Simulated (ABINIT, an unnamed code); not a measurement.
# Converging GW for RbBH4 (F-43m) in ABINIT, part 2 of 2

Wanted: a converged G0W0 gap of RbBH4 (F-43m), or an estimate of the limit.

ABINIT 10.8.3.22 (patched build); PBEsol and many-body steps on it, plane waves. Known limits of the many-body steps: not at the basis limit; no spin-orbit coupling; coarse k mesh.

So far. Step 3 (Screening, 2×2×2 mesh, 24 bands, screening to 62.6 eV): Local fields lower ε∞ by 12 %. On a Γ-centred mesh this coarse the value itself is usually too large, while a short band sum pulls it down. Step 4 (24 bands, 62.6 eV): The gap on the mesh goes from 5.91 eV to 8.66 eV, a correction of +2.75 eV.

### Step 6. 62 bands, 114.3 eV

This step: G0W0 on PBEsol, plane waves, norm-conserving pseudopotentials.

run.abi

```
acell 3*1.0 Angstrom
rprim 
  -0.000000000000 3.453240220000 3.453240220000
  3.453240220000 -0.000000000000 3.453240220000
  3.453240220000 3.453240220000 -0.000000000000
ntypat 3
znucl 37 5 1
natom 6
typat 1 2 3 3 3 3
xred 
  0.000000000000 0.000000000000 0.000000000000
  0.500000000000 0.500000000000 0.500000000000
  0.602415200000 0.602415200000 0.602415200000
  0.192754400000 0.602415200000 0.602415200000
  0.602415200000 0.602415200000 0.192754400000
  0.602415200000 0.192754400000 0.602415200000
pp_dirpath "pseudos"
pseudos "Rb.upf, B.upf, H.upf"
ecut 34
ngkpt 2 2 2
nshiftk 1
shiftk 0 0 0
kptopt 1
chksymbreak 0
istwfk *1
occopt 1
irdwfk 1
optdriver 4
nband 62
gwcalctyp 0
ecutsigx 34
symsigma 1
nkptgw 2
kptgw 
  0.0000000000 0.0000000000 0.0000000000
  0.5000000000 0.5000000000 0.0000000000
bdgw 
  6 12
  7 10
ecuteps 4.2
irdscr 1
ppmodel 1
indata_prefix "in"
outdata_prefix "out"
tmpdata_prefix "tmp"
```

The run is started by

```sh
$ abinit run.abi > log
```

Numbers of over 12 decimals in the logs are rounded to 6 here.

Output:

```text
.Version 10.8.3.22 of ABINIT. v10.8.2 released Aug 2026.

 Symmetries : space group F-4 3 m (#216); Bravais cF (face-center cubic)
[... echo of the input left out ...]
== DATASET  1 ==================================================================
-   mpi_nproc: 1, omp_nthreads: -1 (-1 if OMP is not activated)

--- !DatasetInfo
iteration_state: {dtset: 1, }
dimensions: {natom: 6, nkpt: 3, mband: 62, nsppol: 1, nspinor: 1, nspden: 1, mpw: 5290, }
cutoff_energies: {ecut:  34.0, pawecutdg:  -1.0, }
electrons: {nelect:   1.60000000E+01, charge:   0.00000000E+00, occopt:   1.00000000E+00, tsmear:   1.00000000E-02, }

 SIGMA: Calculation of the GW corrections

 Based on a program developped by R.W. Godby, V. Olevano, G. Onida, and L. Reining.
 Incorporated in ABINIT by V. Olevano, G.-M. Rignanese, and M. Torrent.
.Using double precision arithmetic ; gwpc =  8

[... cell and pseudopotentials left out ...]
--------------------------------------------------------------------------------

 ==== K-mesh for the wavefunctions ====
 Number of points in the irreducible wedge :     3
[... list of points left out ...]
 Together with 24 symmetry operations and time-reversal symmetry
 yields     8 points in the full Brillouin Zone.

 ==== Q-mesh for screening function ====
 Number of points in the irreducible wedge :     3
[... list of points left out ...]
 Together with 24 symmetry operations and time-reversal symmetry
 yields     8 points in the full Brillouin Zone.

 vcoul_init : cutoff-mode = AUXILIARY_FUNCTION
 q-points for optical limit:   1
     1)      0.000010    0.000020    0.000030
 setmesh: FFT mesh size selected  =    50x   50x   50
          total number of points  =       125000

 Number of electrons calculated from density =   16.0000; Expected =   16.0000
[...]
number of omega for Sigma on real axis              0
 max omega for Sigma on real axis  [eV]           0.00
 zcut for avoiding poles [eV]                     0.10

 EPSILON^-1 parameters (SCR file):
 dimension of the eps^-1 matrix on file            259
 dimension of the eps^-1 matrix used               259
 number of plane-waves for wavefunctions          5209
 number of bands                                    62
 number of q-points in IBZ                           3
 number of frequencies                               2
 number of real frequencies                          1
 number of imag frequencies                          1

 matrix elements of self-energy operator (all in [eV])

 Perturbative Calculation

--- !SelfEnergy_ee
iteration_state: {dtset: 1, }
kpoint     : [   0.000,    0.000,    0.000, ]
spin       : 1
KS_gap     :    6.167
QP_gap     :    8.940
Delta_QP_KS:    2.773
data: !SigmaeeData |
     Band     E0 <VxcDFT>   SigX SigC(E0)      Z dSigC/dE  Sig(E)    E-E0       E
        6  -2.776 -12.269 -16.117   2.136   0.821  -0.217 -13.675  -1.406  -4.182
        7  -2.776 -12.269 -16.117   2.136   0.821  -0.217 -13.675  -1.406  -4.182
        8  -2.776 -12.269 -16.117   2.136   0.821  -0.217 -13.675  -1.406  -4.182
[...]
--- !SelfEnergy_ee
iteration_state: {dtset: 1, }
kpoint     : [   0.500,    0.500,    0.000, ]
spin       : 1
KS_gap     :    6.018
QP_gap     :    8.727
Delta_QP_KS:    2.709
data: !SigmaeeData |
     Band     E0 <VxcDFT>   SigX SigC(E0)      Z dSigC/dE  Sig(E)    E-E0       E
[...]
9   3.133  -6.780  -2.852  -2.441   0.875  -0.142  -5.478   1.302   4.435
       10   5.481  -7.575  -3.010  -2.796   0.868  -0.153  -6.041   1.535   7.015

== END DATASET(S) ==============================================================
================================================================================

 -outvars: echo values of variables after computation  --------
           etotal      0.0000000000E+00
            nband          62
             nkpt           3
          spgroup         216
 [... the other variables as echoed above ...]

 Calculation completed.
```

This step gave:

| Item | Value |
| --- | --- |
| G0W0 gap on the points computed | 8.617 eV |
| starting gap on the mesh | 5.909 eV |
| k of the valence top | 0, 0, 0 |
| k of the conduction bottom | 0.5, 0.5, 0 |
| Z at the valence top | 0.821 |
| Z at the conduction bottom | 0.875 |
| least direct G0W0 gap on the computed points | 8.728 eV |

Against G0W0 in ABINIT (2×2×2 mesh, 24 bands, screening to 62.6 eV, Godby-Needs plasmon pole), the gap moves by −0.039 eV.

### Step 7. Screening, 2×2×2 mesh, 141 bands, screening to 176.9 eV

This step: RPA screening on PBEsol, plane waves, norm-conserving pseudopotentials.

Edit run.abi of step 6 so:

```diff
@@ -27,17 +27,8 @@
 irdwfk 1
-optdriver 4
-nband 62
-gwcalctyp 0
-ecutsigx 34
-symsigma 1
-nkptgw 2
-kptgw 
-  0.0000000000 0.0000000000 0.0000000000
-  0.5000000000 0.5000000000 0.0000000000
-bdgw 
-  6 12
-  7 10
-ecuteps 4.2
-irdscr 1
-ppmodel 1
+optdriver 3
+nband 141
+ecuteps 6.5
+inclvkb 2
+awtr 1
+symchi 1
 indata_prefix "in"
```

The run is started by

```sh
$ abinit run.abi > log
```

Output:

```text
.Version 10.8.3.22 of ABINIT. v10.8.2 released Aug 2026.

 Symmetries : space group F-4 3 m (#216); Bravais cF (face-center cubic)
[... echo of the input left out ...]
== DATASET  1 ==================================================================
-   mpi_nproc: 1, omp_nthreads: -1 (-1 if OMP is not activated)

--- !DatasetInfo
iteration_state: {dtset: 1, }
dimensions: {natom: 6, nkpt: 3, mband: 141, nsppol: 1, nspinor: 1, nspden: 1, mpw: 5290, }
cutoff_energies: {ecut:  34.0, pawecutdg:  -1.0, }
[...]
--------------------------------------------------------------------------------
[... chi0 elements left out ...]
 For q-point:  0.000010 0.000020 0.000030
  dielectric constant =   2.3314
  dielectric constant without local fields =   2.6862

  Average fulfillment of the sum rule on Im[epsilon] for q-point    1 :     86.16  [%]
[... wings left out ...]
  q-point number  2        q = ( 0.500000, 0.000000, 0.000000) [r.l.u.]
--------------------------------------------------------------------------------
[... chi0 elements left out ...]
  Average fulfillment of the sum rule on Im[epsilon] for q-point    2 :     90.10  [%]

 [... 1 further q-points ...]
```

Numbers from this step:

* ε∞ with local fields, on this mesh, along the program's q direction: 2.331
* the same without local fields: 2.686
* plasma frequency: 16.37 eV
* plane waves in the screening matrix: 459

### Step 8. 141 bands, 176.9 eV

This step: G0W0 on PBEsol, plane waves, norm-conserving pseudopotentials.

Edit run.abi of step 7 so:

```diff
@@ -27,8 +27,17 @@
 irdwfk 1
-optdriver 3
+optdriver 4
 nband 141
+gwcalctyp 0
+ecutsigx 34
+symsigma 1
+nkptgw 2
+kptgw 
+  0.0000000000 0.0000000000 0.0000000000
+  0.5000000000 0.5000000000 0.0000000000
+bdgw 
+  6 12
+  7 10
 ecuteps 6.5
-inclvkb 2
-awtr 1
-symchi 1
+irdscr 1
+ppmodel 1
 indata_prefix "in"
```

The run is started by

```sh
$ abinit run.abi > log
```

Output:

```text
.Version 10.8.3.22 of ABINIT. v10.8.2 released Aug 2026.

 Symmetries : space group F-4 3 m (#216); Bravais cF (face-center cubic)
[... echo of the input left out ...]
== DATASET  1 ==================================================================
-   mpi_nproc: 1, omp_nthreads: -1 (-1 if OMP is not activated)

--- !DatasetInfo
iteration_state: {dtset: 1, }
dimensions: {natom: 6, nkpt: 3, mband: 141, nsppol: 1, nspinor: 1, nspden: 1, mpw: 5290, }
cutoff_energies: {ecut:  34.0, pawecutdg:  -1.0, }
[...]
Band     E0 <VxcDFT>   SigX SigC(E0)      Z dSigC/dE  Sig(E)    E-E0       E
[...]
9   3.133  -6.780  -2.852  -2.623   0.873  -0.145  -5.640   1.140   4.273
       10   5.481  -7.575  -3.010  -3.011   0.865  -0.156  -6.231   1.345   6.825

== END DATASET(S) ==============================================================
================================================================================

 -outvars: echo values of variables after computation  --------
           etotal      0.0000000000E+00
            nband         141
             nkpt           3
          spgroup         216
 [... the other variables as echoed above ...]

 Calculation completed.
```

This step gave:

```
G0W0 gap on the points computed              : 8.747 eV
starting gap on the mesh                     : 5.909 eV
k of the valence top                         : 0, 0, 0
k of the conduction bottom                   : 0.5, 0.5, 0
least direct G0W0 gap on the computed points : 8.853 eV
```

Against G0W0 in ABINIT (2×2×2 mesh, 62 bands, screening to 114.3 eV, Godby-Needs plasmon pole), the gap moves by +0.130 eV.

### Step 9. The runs together

```csv
run,mesh,bands,screening cutoff (eV),DFT gap (eV),gap on the mesh (eV),direct (eV),ε∞ used
"24 bands, 62.6 eV",2×2×2,24,62.6,5.909,8.656,8.774,2.33
"62 bands, 114.3 eV",2×2×2,62,114.3,5.909,8.617,8.728,2.33
"141 bands, 176.9 eV",2×2×2,141,176.9,5.909,8.747,8.853,2.33
```

### Step 10. Summary of results

| Property | Result |
| --- | --- |
| 24 bands, 62.6 eV | 8.656 eV |
| 62 bands, 114.3 eV | 8.617 eV |
| 141 bands, 176.9 eV | 8.747 eV |
| known limits | not at the basis limit; no spin-orbit coupling; coarse k mesh |

What this shows: From the first rung to the last the gap moves by +0.09 eV. The gap turns back along the series, so no limit is drawn from it. In the G0W0 runs levels were corrected at 2 k points alone, so a gap called «on the mesh» is the least over those, and an edge elsewhere would be missed. The 2×2×2 mesh is coarse for this cell, which bears on the long-range parts of exchange and screening. The many-body steps are scalar-relativistic: spin-orbit coupling is not in them.

[Paths, hosts, dates, memory and timing lines, banners, echoed tables and standing remarks are left out of the program output.]

[Logs are printed without paths, hosts, clocks, repeated set-up lines and the standing remarks that a program may print on its own settings, such as how far it seeks lower states.]

[Runs of the session that timed out or met a known fault of the program may be left out.]

[Hosts, paths, dates, database ids (printed as entryN), source tags and the programs' standing remarks are cut or masked in the printed files.]

[G0W0 gaps are taken among the corrected bands and points alone; a level outside them can change the order at an edge.]

[Where the unnamed code stands beside ABINIT at settings called matched, ABINIT's density can come from a denser mesh and the files from another edition; pairs whose starting gaps differed by over 0.03 eV were left out, so agreement reads better than it is.]
